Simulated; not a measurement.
# Where F_i (4-fold void) puts its levels in the gap of MgF2 (P4_2/mnm)

Charge states of F_i (4-fold void) in MgF2 (P4_2/mnm), set against the band edges. Model: a cell of 72 host atoms with 1 F put in.

Method: place-levels on PBEsol runs: charge-transition levels and formation energies with image-charge correction and potential alignment at the atomic sites; PAW set soft_1.

In doubt: warnings of the run leave room for a lower electronic state (in some of the runs), so energies may not be the lowest and differences between runs may mislead.

### Step 1. The starting structure

The cell holds 73 atoms: 24 Mg and 49 F. Its edges and angles: a = 9.279 Å, b = 9.279 Å, c = 9.191 Å, α = 90.0°, β = 90.0°, γ = 90.0°. It derives from MgF2 (space group P4_2/mnm). Nearest the centre at fractional (0.000, 0.250, 0.250): F73 at 0.00 Å, F6 at 1.84 Å, F45 at 1.84 Å, F40 at 1.84 Å, F11 at 1.84 Å, Mg26 at 2.44 Å, Mg8 at 2.44 Å, Mg37 at 2.44 Å.

Structure file:

```xyz
73
Lattice="9.2787 0.0000 0.0000 0.0000 9.2787 0.0000 0.0000 0.0000 9.1909" Properties=species:S:1:pos:R:3 pbc="T T T"
Mg    2.3197    2.3197    1.5318
Mg    0.0000    0.0000    0.0000
F     3.2315    3.2315    0.0000
F     3.7276    0.9118    1.5318
F     1.4079    1.4079    0.0000
F     0.9118    3.7276    1.5318
Mg    2.3197    2.3197    4.5955
Mg    0.0000    0.0000    3.0636
F     3.2315    3.2315    3.0636
F     3.7276    0.9118    4.5955
F     1.4079    1.4079    3.0636
F     0.9118    3.7276    4.5955
Mg    2.3197    2.3197    7.6591
Mg    0.0000    0.0000    6.1273
F     3.2315    3.2315    6.1273
F     3.7276    0.9118    7.6591
F     1.4079    1.4079    6.1273
F     0.9118    3.7276    7.6591
Mg    2.3197    6.9591    1.5318
Mg    0.0000    4.6394    0.0000
F     3.2315    7.8709    0.0000
F     3.7276    5.5512    1.5318
F     1.4079    6.0472    0.0000
F     0.9118    8.3669    1.5318
Mg    2.3197    6.9591    4.5955
Mg    0.0000    4.6394    3.0636
F     3.2315    7.8709    3.0636
F     3.7276    5.5512    4.5955
F     1.4079    6.0472    3.0636
F     0.9118    8.3669    4.5955
Mg    2.3197    6.9591    7.6591
Mg    0.0000    4.6394    6.1273
F     3.2315    7.8709    6.1273
F     3.7276    5.5512    7.6591
F     1.4079    6.0472    6.1273
F     0.9118    8.3669    7.6591
Mg    6.9591    2.3197    1.5318
Mg    4.6394    0.0000    0.0000
F     7.8709    3.2315    0.0000
F     8.3669    0.9118    1.5318
F     6.0472    1.4079    0.0000
F     5.5512    3.7276    1.5318
Mg    6.9591    2.3197    4.5955
Mg    4.6394    0.0000    3.0636
F     7.8709    3.2315    3.0636
F     8.3669    0.9118    4.5955
F     6.0472    1.4079    3.0636
F     5.5512    3.7276    4.5955
Mg    6.9591    2.3197    7.6591
Mg    4.6394    0.0000    6.1273
F     7.8709    3.2315    6.1273
F     8.3669    0.9118    7.6591
F     6.0472    1.4079    6.1273
F     5.5512    3.7276    7.6591
Mg    6.9591    6.9591    1.5318
Mg    4.6394    4.6394    0.0000
F     7.8709    7.8709    0.0000
F     8.3669    5.5512    1.5318
F     6.0472    6.0472    0.0000
F     5.5512    8.3669    1.5318
Mg    6.9591    6.9591    4.5955
Mg    4.6394    4.6394    3.0636
F     7.8709    7.8709    3.0636
F     8.3669    5.5512    4.5955
F     6.0472    6.0472    3.0636
F     5.5512    8.3669    4.5955
Mg    6.9591    6.9591    7.6591
Mg    4.6394    4.6394    6.1273
F     7.8709    7.8709    6.1273
F     8.3669    5.5512    7.6591
F     6.0472    6.0472    6.1273
F     5.5512    8.3669    7.6591
F     0.0000    2.3197    2.2977
```

Screening for the image-charge correction: ε∞ = (2.03, 2.03, 2.06), ε0 = (5.73, 5.73, 4.84), from a response run on this crystal (DFPT, PBEsol) at that run's own cell.

The cell's shortest repeat is 9.2 Å.

### Step 2. Charge states

A transition level is the Fermi level at which two charge states cost the same, so each charge needs its own total energy, at its own relaxed structure.

Random displacements of about 0.05 Å break the site symmetry at the start, so that the relaxation can reach a distorted minimum if there is one. Forces are taken at one point at (¼, ¼, ¼). The cell holds 1 electron more than the neutral one, with a uniform background that keeps it neutral on the whole.

The sampling was tested on the host first: at the k-points planned (1x1x1 shifted 0.25 0.25 0.25) its energy lies 0.000 eV an atom from the dense-mesh value, under the bound of 0.02 eV set for this test; that bounds the host's error, not the defect's.

One of the inputs; charge, spin and start change from state to state.

The input, qm1.relax/input.yaml:

```yaml
crystal:
  lattice:
    - [4.63936861, 0.0, 0.0]
    - [0.0, 4.63936861, 0.0]
    - [0.0, 0.0, 3.06364118]
  atoms:
    - { symbol: Mg, position: [0.5, 0.5, 0.5] }
    - { symbol: Mg, position: [0.0, 0.0, 0.0] }
    - { symbol: F, position: [0.69653738, 0.69653738, 0.0] }
    - { symbol: F, position: [0.80346262, 0.19653738, 0.5] }
    - { symbol: F, position: [0.30346262, 0.30346262, 0.0] }
    - { symbol: F, position: [0.19653738, 0.80346262, 0.5] }
  supercell: [2, 2, 3]
  defects: [{ interstitial: { symbol: F, position: [0.0, 0.25, 0.25] } }]
total_charge: -1
basis:
  ecutwfc: 420
  xc_grid: 2
hamiltonian:
  xc: pbesol
  pseudopotentials: { kind: paw, paw: { folder: soft_1 }, xc_functional: pbe }
kpoints:
  mp_grid: { grid: [1, 1, 1], shift: [0.25, 0.25, 0.25] }
scf:
  occupations: { method: fixed }
  max_iter: 80
output:
  forces: true
  charged_corrections: { epsilon: [2.03, 2.03, 2.06], static_epsilon: [5.73, 5.73, 4.84] }
relax:
  f_tol: 0.02
  max_steps: 80
  random_displacement: { amplitude: 0.05, seed: 4261 }
checkpoint:
  write: "../qm1.relax.run"
  compress: false
  write_wavefunctions: true
  write_every: 100000
```

Launch:

```
$ dft run input.yaml --threads 4 --pin off --max-ram 7536MiB --backend cpu --events-out ev --progress --plain --runs-dir out
```

The relaxed structure is kept and the sampling changed to a 2×2×2 shifted mesh.

The run of this state that the levels use, under PBEsol:

The input, qm1.point/input.yaml:

```yaml
crystal:
  checkpoint: "../qm1.relax.run"
  host: checkpoint
total_charge: -1
basis:
  ecutwfc: 420
  xc_grid: 2
hamiltonian:
  xc: pbesol
  pseudopotentials: { kind: paw, paw: { folder: soft_1 }, xc_functional: pbe }
kpoints:
  mp_grid: { grid: [2, 2, 2], shift: [0.5, 0.5, 0.5] }
scf:
  occupations: { method: fermi_dirac, width: 0.01 }
  max_iter: 80
output:
  forces: true
  eigenvalues: true
  charged_corrections:
    epsilon: [2.03, 2.03, 2.06]
    static_epsilon: [5.73, 5.73, 4.84]
    defect_position: [0.0, 0.25, 0.25]
  eigenstates: { localisation: true }
  populations: true
  band_densities: [{ bands: [v1, v1] }, { bands: [c1, c1] }]
  write_density: true
  write_potential: true
  volumetric_format: npy
  elf: true
checkpoint:
  read: "../qm1.relax.run"
  write: "../qm1.point.run"
  compress: false
  write_wavefunctions: false
  write_every: 100000
```

Relaxations under PBEsol at one point at (¼, ¼, ¼); times on 4 threads of Arm Neoverse V1, shared host:

```tsv
charge	moment (μB)	occupations	outcome	steps	largest displacement against the far atoms (Å)	time
−1	0	fixed	converged	12	0.71	2.6 min
0	1	fixed	converged	11	0.82	5.8 min
+1	0	fixed	not converged	-	-	72 s
+1	0	fermi-dirac	converged	11	0.76	3.9 min
+1	2	fixed	converged	18	0.94	11 min
```

Single points under PBEsol at a 2×2×2 shifted mesh; times on 4 threads of Arm Neoverse V1, shared host:

```tsv
charge	moment (μB)	occupations	outcome	time
−1	0	fermi-dirac	converged	84 s
0	1	fermi-dirac	converged	2.8 min
+1	0	fermi-dirac	converged	89 s
+1	2	fermi-dirac	converged	4.4 min
```

Distances (Å) from F73 to the nearest atoms after relaxation with PBEsol:

```tsv
charge	moment (μB)	1.	2.	3.	4.	5.	6.
−1	0	Mg 2.06	Mg 2.18	Mg 2.19	F 2.29	F 2.32	F 2.39
0	1	F 1.93	Mg 2.12	F 2.14	F 2.46	F 2.46	F 2.47
+1	0	F 1.70	F 1.70	F 2.43	F 2.43	F 2.43	F 2.43
+1	2	F 1.89	Mg 2.03	Mg 2.16	F 2.32	F 2.40	F 2.59
```

### Step 3. place-levels, PBEsol

A charged cell interacts with its images and the background, and its potential has another zero than the host's. place-levels removes the first by a point-charge model, screened by the static dielectric constant since the ions have relaxed around the charge, and the second by comparing potentials at atoms far from the defect.

The host is a run of the defect-free crystal in the same cutoffs, grids and k-points, so that basis and sampling errors cancel in part in the differences. Its band edges come from a run of the primitive cell that searches the zone for them. The host is run in a cell of 18 atoms on a matching mesh. Chemical potentials are energies per atom of F (F2 molecule), run with the same functional and cutoff.

The input, levels.point.yaml:

```yaml
host:
  run: host.point.run
  levels_from: { run: edges.point.run }
states: [qm1.point.run, q0_M1.point.run, qp1.point.run, qp1_M2.point.run]
geometry_from:
  qm1.point.run: qm1.relax.run
  q0_M1.point.run: q0_M1.relax.run
  qp1.point.run: qp1.relax_smeared.run
  qp1_M2.point.run: qp1_M2.relax.run
  host.point.run: host.relax.run
chemical_potentials:
  F:
    energy: -797.650638
    dataset: "<sha256 of the dataset>"
epsilon: [2.03, 2.03, 2.06]
static_epsilon: [5.73, 5.73, 4.84]
vertical:
  - { from: qm1.point.run, to: qm1.point_neutral.run }
  - { from: qp1.point.run, to: qp1.point_neutral.run }
  - { from: qp1_M2.point.run, to: qp1_M2.point_neutral.run }
```

Launch:

```
$ dft place-levels levels.point.yaml -- --threads 4 --pin off --max-ram 7536MiB
```

Numbers of over 12 decimals in the logs are rounded to 6 here.

The program printed:

```text
[... repeated set-up lines and file paths are left out, and long positions are rounded to six places ...]
(+1/0) 0.169 eV beneath the valence edge, in the valence band
(0/-1) 1.529 eV above the valence edge, 5.358 eV under the conduction edge
formation energy of charge +1: +1.716 eV with the Fermi level at the valence edge
formation energy of charge 0: +1.547 eV with the Fermi level at the valence edge
formation energy of charge -1: +3.076 eV with the Fermi level at the valence edge
vertical -1 to 0: no energy, since no alignment is typed
  the change from vertical[0].from (qm1.point.run) to vertical[0].to (qm1.point_neutral.run): by its potential at epsilon [2.03, 2.03, 2.06] it stands at 0.971 0.171 0.209, with an rms radius of about 3.8 Å (2.3 2.3 1.9 Å across the planes of the cell's [...]
vertical +1 to 0: no energy, since no alignment is typed
  the change from vertical[1].from (qp1.point.run) to vertical[1].to (qp1.point_neutral.run): by its potential at epsilon [2.03, 2.03, 2.06] it stands at 0.001 0.249 0.332, with an rms radius of about 1.7 Å (1.5 0.9 0.2 Å across the planes of the cell's [...]
vertical +1 to 0: no energy, since no alignment is typed
  the change from vertical[2].from (qp1_M2.point.run) to vertical[2].to (qp1_M2.point_neutral.run): by its potential at epsilon [2.03, 2.03, 2.06] it stands at 0.977 0.514 0.329, with an rms radius of about 5.5 Å (2.9 3.1 3.6 Å across the planes of the cell's [...]
  edges by pbesol of host.levels_from (edges.point.run), its mesh sampled to repeats of 27.57 Å (the valence edge +0.099 eV and the conduction edge -0.585 eV from those of the host's own run), gap 6.887 eV; the host is sampled to repeats of 26.12 Å
  the defect's cells are sampled to repeats of 26.12 Å, like sampling
  charge +1: -85228.9115 eV with its correction of +0.511 eV, at epsilon [5.73, 5.73, 4.84], aligned at sites: +0.1041 eV, mean over 36 atomic sites at or beyond 4.60 Å from the defect at [0.0000, 0.2500, 0.2500], with +0.000000 for the charge's moments and [...]
  charge 0: +0.000 eV for its dipole among its images, +0.000 omitted
  charge -1: -85223.1411 eV with its correction of +0.226 eV, at epsilon [5.73, 5.73, 4.84], aligned at sites: +0.1809 eV, mean over 36 atomic sites at or beyond 4.60 Å from the defect at [0.0000, 0.2500, 0.2500], with +0.000000 for the charge's moments and [...]
  charge +1: states[3] (qp1_M2.point.run) stands 0.071 eV higher, with a moment of 2.00 μB against 0.00
  states[3] (qp1_M2.point.run): levels filled in part (TS 0.005 eV): its energy is of no whole electron's
  of states[2] (qp1.point.run): its displacements don't fall off away from the defect: farther atoms stand 0.031 Å off the host's places. [...]
  of states[1] (q0_M1.point.run): its displacements don't fall off away from the defect: farther atoms stand 0.024 Å off the host's places. [...]
  of states[0] (qm1.point.run): it parts from the run at its places by a charge that spreads by about 2.3 Å along one vector (1.6 Å or more is wide), by its potential at epsilon [2.03, 2.03, 2.06], taken for that of held ions (one typed too small widens it), [...]
  of states[3] (qp1_M2.point.run): how wide its charge is, is not read beside other atoms or cores, and a band state would take no correction. [...]
  of vertical[0].from (qm1.point.run): its displacements don't fall off away from the defect: farther atoms stand 0.058 Å off the host's places. [...]
  vertical[0].to (qm1.point_neutral.run): levels filled in part (TS 0.011 eV): its energy is of no whole electron's
  of vertical[0].to (qm1.point_neutral.run): its displacements don't fall off away from the defect: farther atoms stand 0.058 Å off the host's places. [...]
  of vertical[1].from (qp1.point.run): its displacements don't fall off away from the defect: farther atoms stand 0.031 Å off the host's places. [...]
  of vertical[1].to (qp1.point_neutral.run): its displacements don't fall off away from the defect: farther atoms stand 0.031 Å off the host's places. [...]
  vertical[2].from (qp1_M2.point.run): levels filled in part (TS 0.005 eV): its energy is of no whole electron's
  of vertical[2].from (qp1_M2.point.run): its displacements don't fall off away from the defect: farther atoms stand 0.025 Å off the host's places. [...]
  of vertical[2].to (qp1_M2.point_neutral.run): its displacements don't fall off away from the defect: farther atoms stand 0.025 Å off the host's places. [...]
```

Elapsed: 0.53 s, on 4 threads of Arm Neoverse V1, shared host.

Levels between the charges placed, in eV above the valence top:

```tsv
	gap (eV)	(+1/0)	(0/−1)
PBEsol	6.89	-0.17	1.53
```

Corrections by state:

```tsv
charge	moment (μB)	image terms and alignment (eV)	band filling (eV)	ε used	over the lowest of its charge, as the program ranks them, band filling apart (eV)
+1	0.0	0.511	-	principal values (4.84, 5.73, 5.73)	0.000
0	1.0	0.000	-	-	0.000
−1	0.0	0.226	-	principal values (4.84, 5.73, 5.73)	0.000
+1	2.0	0.353	-	principal values (4.84, 5.73, 5.73)	0.071
```

The charged structures listed were also run neutral, and place-levels reads from each pair, by the potential or the spins, how wide the charge is by which they differ; that can be the carrier of either run.

```tsv
charge	rms radius (Å)	spread where it is widest against the cell (Å)	wide from (Å)	reading
+1	1.7	1.49	1.61	narrow
−1	3.8	2.31	1.61	wide
```

The neutral runs of these pairs need not share the spin of the lowest neutral state, and very wide values only mean spread over the cell.

From the program's caveats on the states, each cut to its opening words:

- charge +1: its displacements don't fall off away from the defect: farther atoms stand 0.031 Å off the host's places
- charge 0 (1 μB): its displacements don't fall off away from the defect: farther atoms stand 0.024 Å off the host's places
- charge 0 (1 μB): flagged: stability check not made
- charge −1: it parts from the run at its places by a charge that spreads by about 2.3 Å along one vector (1.6 Å or more is wide), by its potential at epsilon [2.03, 2.03, [...]
- charge −1: its alignment with the host at atomic sites is doubtful: the mean over the far sites moves by -0.0560 eV from their farther parts to their nearer, more than [...]
- charge −1: its displacements don't fall off away from the defect: farther atoms stand 0.058 Å off the host's places
- charge +1 (2 μB): how wide its charge is, is not read beside other atoms or cores, and a band state would take no correction
- charge +1 (2 μB): its displacements don't fall off away from the defect: farther atoms stand 0.025 Å off the host's places

The host's formation energy from the elements is -3.531 eV per atom; it sets how far the chemical potentials can move.

Limit set by the element alone; other compounds of these elements are not counted. Chemical potentials from the elements' reference states: F 0.00 eV, Mg -10.59 eV. Formation energies (F-rich), with the Fermi level at the valence top and at the conduction bottom (gap 6.89 eV):

```tsv
charge	at valence top (eV)	at conduction bottom (eV)	correction included (eV)
+1	1.72	8.60	0.51
0	1.55	1.55	0.00
−1	3.08	-3.81	0.23
```

```
Fermi level (eV)  lowest formation energy (eV)
            0.00                          1.55
            0.63                          1.55
            1.25                          1.55
            1.88                          1.20
            2.50                          0.57
            3.13                         -0.05
            3.76                         -0.68
            4.38                         -1.31
            5.01                         -1.93
            5.64                         -2.56
            6.26                         -3.19
            6.89                         -3.81
```

Limit set by the element alone; other compounds of these elements are not counted. Chemical potentials from the elements' reference states: Mg 0.00 eV, F -5.30 eV. Formation energy by charge state (Mg-rich; gap 6.89 eV):

```tsv
charge	at valence top (eV)	at conduction bottom (eV)	correction included (eV)
+1	7.01	13.90	0.51
0	6.84	6.84	0.00
−1	8.37	1.49	0.23
```

Fermi level (eV), lowest formation energy (eV) and a bar from the least value:
```
     0.00       6.84 ##############################
     0.63       6.84 ##############################
     1.25       6.84 ##############################
     1.88       6.50 ############################
     2.50       5.87 #########################
     3.13       5.24 #####################
     3.76       4.61 ##################
     4.38       3.99 ##############
     5.01       3.36 ###########
     5.64       2.74 #######
     6.26       2.11 ####
     6.89       1.49
```

### Step 4. Another choice

The levels are placed again with one choice changed, to see how much they rest on it.

levels.try0.yaml is levels.point.yaml with these lines changed:

```diff
-epsilon: [2.03, 2.03, 2.06]
-static_epsilon: [5.73, 5.73, 4.84]
+epsilon: 500.0
+static_epsilon: 500.0
```

Launch:

```
$ dft place-levels levels.try0.yaml -- --threads 4 --pin off --max-ram 7536MiB
```

The program printed:

```text
(+1/0) 0.088 eV above the valence edge, 6.800 eV under the conduction edge
(0/-1) 1.273 eV above the valence edge, 5.614 eV under the conduction edge
formation energy of charge +1: +1.460 eV with the Fermi level at the valence edge
formation energy of charge 0: +1.547 eV with the Fermi level at the valence edge
formation energy of charge -1: +2.820 eV with the Fermi level at the valence edge
vertical -1 to 0: no energy, since no alignment is typed
vertical +1 to 0: no energy, since no alignment is typed
vertical +1 to 0: no energy, since no alignment is typed
[...]
[... the lines on each state left out ...]
```

Elapsed: 0.52 s, on 4 threads of Arm Neoverse V1, shared host.

The change: a very large dielectric constant, which removes the point-charge term and changes the alignment.

Levels in eV above the valence top; the changed ones are not the defect's:

```tsv
	gap (eV)	(+1/0)	(0/−1)
changed	6.89	0.09	1.27
as set up	6.89	-0.17	1.53
```

The largest shift is 0.26 eV.

### Step 5. Results

```yaml
gap_of_the_host: 6.89 eV (PBEsol)
level_plus_1_over_0: 0.17 eV below the valence top
level_0_minus_1: 1.53 eV above the valence top
lowest_of_the_charges_placed_just_above_the_valence_top_0p02_ev: 0
lowest_of_the_charges_placed_just_below_the_conduction_bottom_0p02_ev: −1
lowest_formation_energy_at_mid_gap_of_the_charges_run_f_rich: -0.37 eV
lowest_formation_energy_at_mid_gap_of_the_charges_run_mg_rich: 4.93 eV
standing_of_these_levels: doubtful, see below
```

What this shows: Of the charges placed (−1, 0 and +1), the lowest changes at 1.53 eV (0/−1) above the valence top, in a gap of 6.89 eV. A neutral run at a charged structure lies 0.06 eV below the neutral state placed. Unless it holds a band carrier, charge 0 isn't at its lowest here, and with that energy the steps would read (+1/0) -0.23 eV and (0/−1) 1.59 eV, which can change which charges are lowest. Charges below −1 were not placed, so these runs say nothing of levels that involve them. States placed: +1 at 0 μB and 2 μB; 0 at 1 μB; −1 at 0 μB. Other spin states or structures, where not listed, weren't placed. At charge 0 and +1 the atom put in ends up to 0.9 Å from its starting place, so the name tells the start alone and the levels can join different sites. The program doubts the alignment of potentials for at least one state, a sign that the cell is small. What this leaves open: PBEsol makes the gap too small and tends to spread out bound carriers; where a gas molecule sets a chemical potential or the host's formation energy, its binding is uncorrected.

[Logs are printed without paths, hosts, clocks, repeated set-up lines and the standing remarks that a program may print on its own settings, such as how far it seeks lower states.]

[Hosts, paths, dates, database ids (printed as entryN), source tags and the programs' standing remarks are cut or masked in the printed files.]

[Where a table of states has a column of steps, it counts the stored structures, which are thinned; the runs took as many ionic steps or more.]

[A defect's name tells the site on which it was built; relaxed atoms can leave that site.]

[For some hosts the program warned that the k-mesh of the response run may be too coarse for force constants and the static dielectric constant; such warnings are not shown here.]
